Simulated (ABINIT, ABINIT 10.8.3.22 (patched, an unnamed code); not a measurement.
# GaN (F-43m): G0W0 on several meshes in ABINIT

Aim: the GW shift of GaN (F-43m) against the k mesh.

Method: LDA and many-body steps on it, plane waves, in ABINIT 10.8.3.22 (patched build).

## 1. The structure

It takes space group F-43m (No. 216, cubic). The conventional cell has a = 4.507 Å, b = 4.507 Å, c = 4.507 Å, α = 90.00°, β = 90.00°, γ = 90.00°. Nearest to Ga lie 4 N at 1.95 Å. Nearest to N lie 4 Ga at 1.95 Å. Farther neighbours and most contacts between anions are not listed.

As a file:

```cif
data_structure
_symmetry_space_group_name_H-M 'P 1'
_symmetry_Int_Tables_number 1
_cell_length_a 3.1869
_cell_length_b 3.1869
_cell_length_c 3.1869
_cell_angle_alpha 60.000
_cell_angle_beta 60.000
_cell_angle_gamma 60.000
_cell_volume 22.89
loop_
_atom_site_label
_atom_site_type_symbol
_atom_site_fract_x
_atom_site_fract_y
_atom_site_fract_z
_atom_site_occupancy
Ga1 Ga 0.00000 0.00000 0.00000 1
N2 N 0.75000 0.75000 0.75000 1
```

The cell and positions are those that the Materials Project relaxed with its own functionals (PBE, PBE+U or r2SCAN), kept fixed. This is not the form that GaN usually takes at ambient conditions.

## 2. Empty states on the mesh, 4×4×4 mesh, 83 bands

This step: ABINIT 10.8.3.22 (patched build); DFT, LDA, plane waves, norm-conserving pseudopotentials.

The sums over transitions need many empty states on a uniform mesh; this step solves for them.

The input, run.abi:

```
acell 3*1.0 Angstrom
rprim 
  0.000000000000 2.253500607500 2.253500607500
  2.253500607500 0.000000000000 2.253500607500
  2.253500607500 2.253500607500 0.000000000000
ntypat 2
znucl 31 7
natom 2
typat 1 2
xred 
  0.000000000000 0.000000000000 0.000000000000
  0.750000000000 0.750000000000 0.750000000000
pp_dirpath "pseudos"
pseudos "Ga.upf, N.upf"
ecut 36
ngkpt 4 4 4
nshiftk 1
shiftk 0 0 0
kptopt 1
chksymbreak 0
iscf -2
irdden 1
istwfk *1
nband 83
nbdbuf 6
tolwfr 1e-09
nstep 60
prtvol 0
indata_prefix "in"
outdata_prefix "out"
tmpdata_prefix "tmp"
```

Launch:

```sh
$ abinit run.abi > log
```

Numbers of over 12 decimals in the logs are rounded to 6 here.

The log of the run:

```text
.Version 10.8.3.22 of ABINIT. v10.8.2 released Aug 2026.

 Symmetries : space group F-4 3 m (#216); Bravais cF (face-center cubic)
[... echo of the input left out ...]
== DATASET  1 ==================================================================
-   mpi_nproc: 1, omp_nthreads: -1 (-1 if OMP is not activated)

--- !DatasetInfo
iteration_state: {dtset: 1, }
dimensions: {natom: 2, nkpt: 8, mband: 83, nsppol: 1, nspinor: 1, nspden: 1, mpw: 1639, }
cutoff_energies: {ecut:  36.0, pawecutdg:  -1.0, }
[...]
3.77969    3.77969    3.77969    4.04998    4.04998    4.18182    4.18182    4.18182
   4.19077    4.48912    4.48912    4.48912    4.61384    4.61384    4.61384    4.75585
   4.75595    4.76690    4.82029
 prteigrs : prtvol=0 or 1, do not print more k-points.

== END DATASET(S) ==============================================================
================================================================================

 -outvars: echo values of variables after computation  --------
            nband          83
             nkpt           8
          spgroup         216
 [... the other variables as echoed above ...]

 Calculation completed.
```

The job ended after 26 s (1 MPI rank of Arm Neoverse V1, shared host; peak memory 0.07 GiB).

Numbers from this step:

- gap: 1.770 eV
- k of the valence top: 0, 0, 0
- k of the conduction bottom: 0, 0, 0
- least direct gap: 1.770 eV
- k points computed: 8
- lowest point of the top converged band, above the valence top: 107.4101 eV

On this mesh the gap is 1.770 eV.

The density comes from a self-consistent run that is not shown.

## 3. Screening, 4×4×4 mesh, 36 bands, screening to 141.5 eV

The RPA dielectric matrix is built and inverted for each q.

This step: RPA screening on LDA, plane waves, norm-conserving pseudopotentials.

Edit run.abi of step 2 so:

```diff
@@ -20,10 +20,11 @@
 chksymbreak 0
-iscf -2
-irdden 1
 istwfk *1
-nband 83
-nbdbuf 6
-tolwfr 1e-09
-nstep 60
-prtvol 0
+occopt 1
+irdwfk 1
+optdriver 3
+nband 36
+ecuteps 5.2
+inclvkb 2
+awtr 1
+symchi 1
 indata_prefix "in"
```

Launch:

```sh
$ abinit run.abi > log
```

The log of the run:

```text
.Version 10.8.3.22 of ABINIT. v10.8.2 released Aug 2026.

 Symmetries : space group F-4 3 m (#216); Bravais cF (face-center cubic)
[... echo of the input left out ...]
== DATASET  1 ==================================================================
-   mpi_nproc: 1, omp_nthreads: -1 (-1 if OMP is not activated)

--- !DatasetInfo
iteration_state: {dtset: 1, }
dimensions: {natom: 2, nkpt: 8, mband: 36, nsppol: 1, nspinor: 1, nspden: 1, mpw: 1639, }
cutoff_energies: {ecut:  36.0, pawecutdg:  -1.0, }
electrons: {nelect:   1.80000000E+01, charge:   0.00000000E+00, occopt:   1.00000000E+00, tsmear:   1.00000000E-02, }

 SCREENING: Calculation of the susceptibility and dielectric matrices

 Based on a program developped by R.W. Godby, V. Olevano, G. Onida, and L. Reining.
 Incorporated in ABINIT by V. Olevano, G.-M. Rignanese, and M. Torrent.
.Using double precision arithmetic ; gwpc =  8

[... cell and pseudopotentials left out ...]
--------------------------------------------------------------------------------

 ==== K-mesh for the wavefunctions ====
 Number of points in the irreducible wedge :     8
[... list of points left out ...]
 Together with 24 symmetry operations and time-reversal symmetry
 yields    64 points in the full Brillouin Zone.

 ==== Q-mesh for the screening function ====
 Number of points in the irreducible wedge :     8
[... list of points left out ...]
 Together with 24 symmetry operations and time-reversal symmetry
 yields    64 points in the full Brillouin Zone.

 setmesh: FFT mesh size selected  =    24x   24x   24
          total number of points  =        13824

 vcoul_init : cutoff-mode = AUXILIARY_FUNCTION
 q-points for optical limit:   1
     1)      0.000010    0.000020    0.000030

- screening: taking advantage of time-reversal symmetry
- Maximum band index for partially occupied states nbvw = 9
- Remaining bands to be divided among processors   nbcw = 27
- Number of bands treated by each node ~27

 Number of electrons calculated from density =   18.0000; Expected =   18.0000
 average of density, n =  0.116539
 r_s =    1.2700
 omega_plasma =   32.9300 [eV]

 calculating chi0 at frequencies [eV] :
  1    0.000000E+00    0.000000E+00
  2    0.000000E+00    3.293002E+01

--------------------------------------------------------------------------------
  q-point number  1        q = ( 0.000000, 0.000000, 0.000000) [r.l.u.]
--------------------------------------------------------------------------------
[... chi0 elements left out ...]
 For q-point:  0.000010 0.000020 0.000030
  dielectric constant =   9.3277
  dielectric constant without local fields =   9.9624

  Average fulfillment of the sum rule on Im[epsilon] for q-point    1 :     37.25  [%]
[... wings left out ...]
  q-point number  2        q = ( 0.250000, 0.000000, 0.000000) [r.l.u.]
--------------------------------------------------------------------------------
[... chi0 elements left out ...]
  Average fulfillment of the sum rule on Im[epsilon] for q-point    2 :     56.22  [%]

 [... 6 further q-points ...]
```

Elapsed: 11 s, on 1 MPI rank; peak memory 0.13 GiB.

Numbers from this step:

- ε∞ with local fields, on this mesh, along the program's q direction: 9.328
- the same without local fields: 9.962
- plasma frequency: 32.93 eV
- plane waves in the screening matrix: 89

Local fields lower ε∞ by 6 %. On a Γ-centred mesh this coarse the value itself is usually too large, while a short band sum pulls it down.

## 4. 4×4×4

The self-energy is evaluated for the states that the input lists, and the levels follow from it, in one-shot runs by the linearised quasiparticle equation.

This step: G0W0 on LDA, plane waves, norm-conserving pseudopotentials.

Edit run.abi of step 3 so:

```diff
@@ -23,8 +23,15 @@
 irdwfk 1
-optdriver 3
+optdriver 4
 nband 36
+gwcalctyp 0
+ecutsigx 36
+symsigma 1
+nkptgw 1
+kptgw 
+  0.0000000000 0.0000000000 0.0000000000
+bdgw 
+  7 13
 ecuteps 5.2
-inclvkb 2
-awtr 1
-symchi 1
+irdscr 1
+ppmodel 1
 indata_prefix "in"
```

Launch:

```sh
$ abinit run.abi > log
```

The log of the run:

```text
.Version 10.8.3.22 of ABINIT. v10.8.2 released Aug 2026.

 Symmetries : space group F-4 3 m (#216); Bravais cF (face-center cubic)
[... echo of the input left out ...]
== DATASET  1 ==================================================================
-   mpi_nproc: 1, omp_nthreads: -1 (-1 if OMP is not activated)

--- !DatasetInfo
iteration_state: {dtset: 1, }
dimensions: {natom: 2, nkpt: 8, mband: 36, nsppol: 1, nspinor: 1, nspden: 1, mpw: 1639, }
cutoff_energies: {ecut:  36.0, pawecutdg:  -1.0, }
electrons: {nelect:   1.80000000E+01, charge:   0.00000000E+00, occopt:   1.00000000E+00, tsmear:   1.00000000E-02, }

 SIGMA: Calculation of the GW corrections

 Based on a program developped by R.W. Godby, V. Olevano, G. Onida, and L. Reining.
 Incorporated in ABINIT by V. Olevano, G.-M. Rignanese, and M. Torrent.
.Using double precision arithmetic ; gwpc =  8

[... cell and pseudopotentials left out ...]
--------------------------------------------------------------------------------

 ==== K-mesh for the wavefunctions ====
 Number of points in the irreducible wedge :     8
[... list of points left out ...]
 Together with 24 symmetry operations and time-reversal symmetry
 yields    64 points in the full Brillouin Zone.

 ==== Q-mesh for screening function ====
 Number of points in the irreducible wedge :     8
[... list of points left out ...]
 Together with 24 symmetry operations and time-reversal symmetry
 yields    64 points in the full Brillouin Zone.

 vcoul_init : cutoff-mode = AUXILIARY_FUNCTION
 q-points for optical limit:   1
     1)      0.000010    0.000020    0.000030
 setmesh: FFT mesh size selected  =    36x   36x   36
          total number of points  =        46656

 Number of electrons calculated from density =   18.0000; Expected =   18.0000
 average of density, n =  0.116539
 r_s =    1.2700
 omega_plasma =   32.9300 [eV]

 === KS Band Gaps ===
  >>>> For spin  1
   Minimum direct gap =   1.7696 [eV], located at k-point      :   0.0000  0.0000  0.0000
   Fundamental gap    =   1.7696 [eV], Top of valence bands at :   0.0000  0.0000  0.0000
                                       Bottom of conduction at :   0.0000  0.0000  0.0000
 SIGMA fundamental parameters:
 PLASMON POLE MODEL  1
 number of plane-waves for SigmaX                 1639
 number of plane-waves for SigmaC and W             89
 number of plane-waves for wavefunctions          1639
 number of bands                                    36
 number of independent spin polarizations            1
 number of spinorial components                      1
 number of k-points in IBZ                           8
 number of q-points in IBZ                           8
 number of symmetry operations                      24
 number of k-points in BZ                           64
 number of q-points in BZ                           64
 number of frequencies for dSigma/dE                 9
 frequency step for dSigma/dE [eV]                0.25
 number of omega for Sigma on real axis              0
 max omega for Sigma on real axis  [eV]           0.00
 zcut for avoiding poles [eV]                     0.10

 EPSILON^-1 parameters (SCR file):
 dimension of the eps^-1 matrix on file             89
 dimension of the eps^-1 matrix used                89
 number of plane-waves for wavefunctions          1639
 number of bands                                    36
 number of q-points in IBZ                           8
 number of frequencies                               2
 number of real frequencies                          1
 number of imag frequencies                          1

 matrix elements of self-energy operator (all in [eV])

 Perturbative Calculation

--- !SelfEnergy_ee
iteration_state: {dtset: 1, }
kpoint     : [   0.000,    0.000,    0.000, ]
spin       : 1
KS_gap     :    1.770
QP_gap     :    2.246
Delta_QP_KS:    0.477
data: !SigmaeeData |
     Band     E0 <VxcDFT>   SigX SigC(E0)      Z dSigC/dE  Sig(E)    E-E0       E
        7   4.956 -18.201 -21.323   3.518   0.791  -0.265 -17.887   0.314   5.270
        8   4.956 -18.201 -21.323   3.518   0.791  -0.265 -17.887   0.314   5.270
        9   4.956 -18.201 -21.323   3.518   0.791  -0.265 -17.887   0.314   5.270
       10   6.725 -14.263  -9.748  -3.543   0.814  -0.228 -13.472   0.790   7.516
       11  15.112 -12.737  -7.225  -4.495   0.829  -0.207 -11.895   0.842  15.954
       12  15.112 -12.737  -7.225  -4.495   0.829  -0.207 -11.895   0.842  15.954
       13  15.112 -12.737  -7.225  -4.495   0.829  -0.207 -11.895   0.842  15.954

== END DATASET(S) ==============================================================
================================================================================

 -outvars: echo values of variables after computation  --------
           etotal      0.0000000000E+00
            nband          36
             nkpt           8
          spgroup         216
 [... the other variables as echoed above ...]

 Calculation completed.
```

Run time: 3.3 s. Hardware: 1 MPI rank; peak memory 0.14 GiB.

Numbers from this step:

| Property | Result |
| --- | --- |
| G0W0 gap on the points computed | 2.246 eV |
| starting gap on the mesh | 1.770 eV |
| k of the valence top | 0, 0, 0 |
| k of the conduction bottom | 0, 0, 0 |
| Z at the valence top | 0.791 |
| Z at the conduction bottom | 0.814 |
| least direct G0W0 gap on the computed points | 2.246 eV |

The gap on the mesh goes from 1.77 eV to 2.25 eV, a correction of +0.48 eV.

## 5. Empty states on the mesh, 6×6×6 mesh, 40 bands

This step: DFT, LDA, plane waves, norm-conserving pseudopotentials.

Edit run.abi of step 4 so:

```diff
@@ -15,3 +15,3 @@
 ecut 36
-ngkpt 4 4 4
+ngkpt 6 6 6
 nshiftk 1
@@ -20,18 +20,10 @@
 chksymbreak 0
+iscf -2
+irdden 1
 istwfk *1
-occopt 1
-irdwfk 1
-optdriver 4
-nband 36
-gwcalctyp 0
-ecutsigx 36
-symsigma 1
-nkptgw 1
-kptgw 
-  0.0000000000 0.0000000000 0.0000000000
-bdgw 
-  7 13
-ecuteps 5.2
-irdscr 1
-ppmodel 1
+nband 40
+nbdbuf 4
+tolwfr 1e-09
+nstep 60
+prtvol 0
 indata_prefix "in"
```

Launch:

```sh
$ abinit run.abi > log
```

The log of the run:

```text
.Version 10.8.3.22 of ABINIT. v10.8.2 released Aug 2026.

 Symmetries : space group F-4 3 m (#216); Bravais cF (face-center cubic)
[... echo of the input left out ...]
== DATASET  1 ==================================================================
-   mpi_nproc: 1, omp_nthreads: -1 (-1 if OMP is not activated)

--- !DatasetInfo
iteration_state: {dtset: 1, }
dimensions: {natom: 2, nkpt: 16, mband: 40, nsppol: 1, nspinor: 1, nspden: 1, mpw: 1639, }
cutoff_energies: {ecut:  36.0, pawecutdg:  -1.0, }
[...]
1.86336    1.86336    1.89097    1.89097    1.89097    1.93033    1.93033    2.16424
   2.33038    2.33038    2.33038    2.54509    2.58107    2.58107    2.58107    2.63453
 prteigrs : prtvol=0 or 1, do not print more k-points.

== END DATASET(S) ==============================================================
================================================================================

 -outvars: echo values of variables after computation  --------
            nband          40
             nkpt          16
          spgroup         216
 [... the other variables as echoed above ...]

 Calculation completed.
```

Elapsed: 20 s, on 1 MPI rank; peak memory 0.07 GiB.

This step gave:

* gap: 1.770 eV
* k of the valence top: 0, 0, 0
* k of the conduction bottom: 0, 0, 0
* least direct gap: 1.770 eV
* k points computed: 16
* lowest point of the top converged band, above the valence top: 53.9033 eV

On this mesh the gap is 1.770 eV.

## 6. Screening, 6×6×6 mesh, 36 bands, screening to 141.5 eV

This step: RPA screening on LDA, plane waves, norm-conserving pseudopotentials.

Edit run.abi of step 5 so:

```diff
@@ -20,10 +20,11 @@
 chksymbreak 0
-iscf -2
-irdden 1
 istwfk *1
-nband 40
-nbdbuf 4
-tolwfr 1e-09
-nstep 60
-prtvol 0
+occopt 1
+irdwfk 1
+optdriver 3
+nband 36
+ecuteps 5.2
+inclvkb 2
+awtr 1
+symchi 1
 indata_prefix "in"
```

Launch:

```sh
$ abinit run.abi > log
```

The log of the run:

```text
.Version 10.8.3.22 of ABINIT. v10.8.2 released Aug 2026.

 Symmetries : space group F-4 3 m (#216); Bravais cF (face-center cubic)
[... echo of the input left out ...]
== DATASET  1 ==================================================================
-   mpi_nproc: 1, omp_nthreads: -1 (-1 if OMP is not activated)

--- !DatasetInfo
iteration_state: {dtset: 1, }
dimensions: {natom: 2, nkpt: 16, mband: 36, nsppol: 1, nspinor: 1, nspden: 1, mpw: 1639, }
cutoff_energies: {ecut:  36.0, pawecutdg:  -1.0, }
electrons: {nelect:   1.80000000E+01, charge:   0.00000000E+00, occopt:   1.00000000E+00, tsmear:   1.00000000E-02, }

 SCREENING: Calculation of the susceptibility and dielectric matrices

 Based on a program developped by R.W. Godby, V. Olevano, G. Onida, and L. Reining.
 Incorporated in ABINIT by V. Olevano, G.-M. Rignanese, and M. Torrent.
.Using double precision arithmetic ; gwpc =  8

[... cell and pseudopotentials left out ...]
--------------------------------------------------------------------------------

 ==== K-mesh for the wavefunctions ====
 Number of points in the irreducible wedge :    16
[... list of points left out ...]
 Together with 24 symmetry operations and time-reversal symmetry
 yields   216 points in the full Brillouin Zone.

 ==== Q-mesh for the screening function ====
 Number of points in the irreducible wedge :    16
[... list of points left out ...]
 Together with 24 symmetry operations and time-reversal symmetry
 yields   216 points in the full Brillouin Zone.

 setmesh: FFT mesh size selected  =    24x   24x   24
          total number of points  =        13824

 vcoul_init : cutoff-mode = AUXILIARY_FUNCTION
 q-points for optical limit:   1
     1)      0.000010    0.000020    0.000030

- screening: taking advantage of time-reversal symmetry
- Maximum band index for partially occupied states nbvw = 9
- Remaining bands to be divided among processors   nbcw = 27
- Number of bands treated by each node ~27

 Number of electrons calculated from density =   18.0000; Expected =   18.0000
 average of density, n =  0.116539
 r_s =    1.2700
 omega_plasma =   32.9300 [eV]

 calculating chi0 at frequencies [eV] :
  1    0.000000E+00    0.000000E+00
  2    0.000000E+00    3.293002E+01

--------------------------------------------------------------------------------
  q-point number  1        q = ( 0.000000, 0.000000, 0.000000) [r.l.u.]
--------------------------------------------------------------------------------
[... chi0 elements left out ...]
 For q-point:  0.000010 0.000020 0.000030
  dielectric constant =   6.5834
  dielectric constant without local fields =   7.0366

  Average fulfillment of the sum rule on Im[epsilon] for q-point    1 :     37.41  [%]
[... wings left out ...]
  q-point number  2        q = ( 0.166667, 0.000000, 0.000000) [r.l.u.]
--------------------------------------------------------------------------------
[... chi0 elements left out ...]
  Average fulfillment of the sum rule on Im[epsilon] for q-point    2 :     60.85  [%]

 [... 14 further q-points ...]
```

Elapsed: 64 s, on 1 MPI rank; peak memory 0.2 GiB.

Numbers from this step:

- ε∞ with local fields, on this mesh, along the program's q direction: 6.583
- the same without local fields: 7.037
- plasma frequency: 32.93 eV
- plane waves in the screening matrix: 89

(Part 1 of 2 ends here.)

[Paths, hosts, dates, memory and timing lines, banners, echoed tables and standing remarks are left out of the program output.]

[Logs are printed without paths, hosts, clocks, repeated set-up lines and the standing remarks that a program may print on its own settings, such as how far it seeks lower states.]

[Runs of the session that timed out or met a known fault of the program may be left out.]

[Hosts, paths, dates, database ids (printed as entryN), source tags and the programs' standing remarks are cut or masked in the printed files.]

[G0W0 gaps are taken among the corrected bands and points alone; a level outside them can change the order at an edge.]

[Where the unnamed code stands beside ABINIT at settings called matched, ABINIT's density can come from a denser mesh and the files from another edition; pairs whose starting gaps differed by over 0.03 eV were left out, so agreement reads better than it is.]
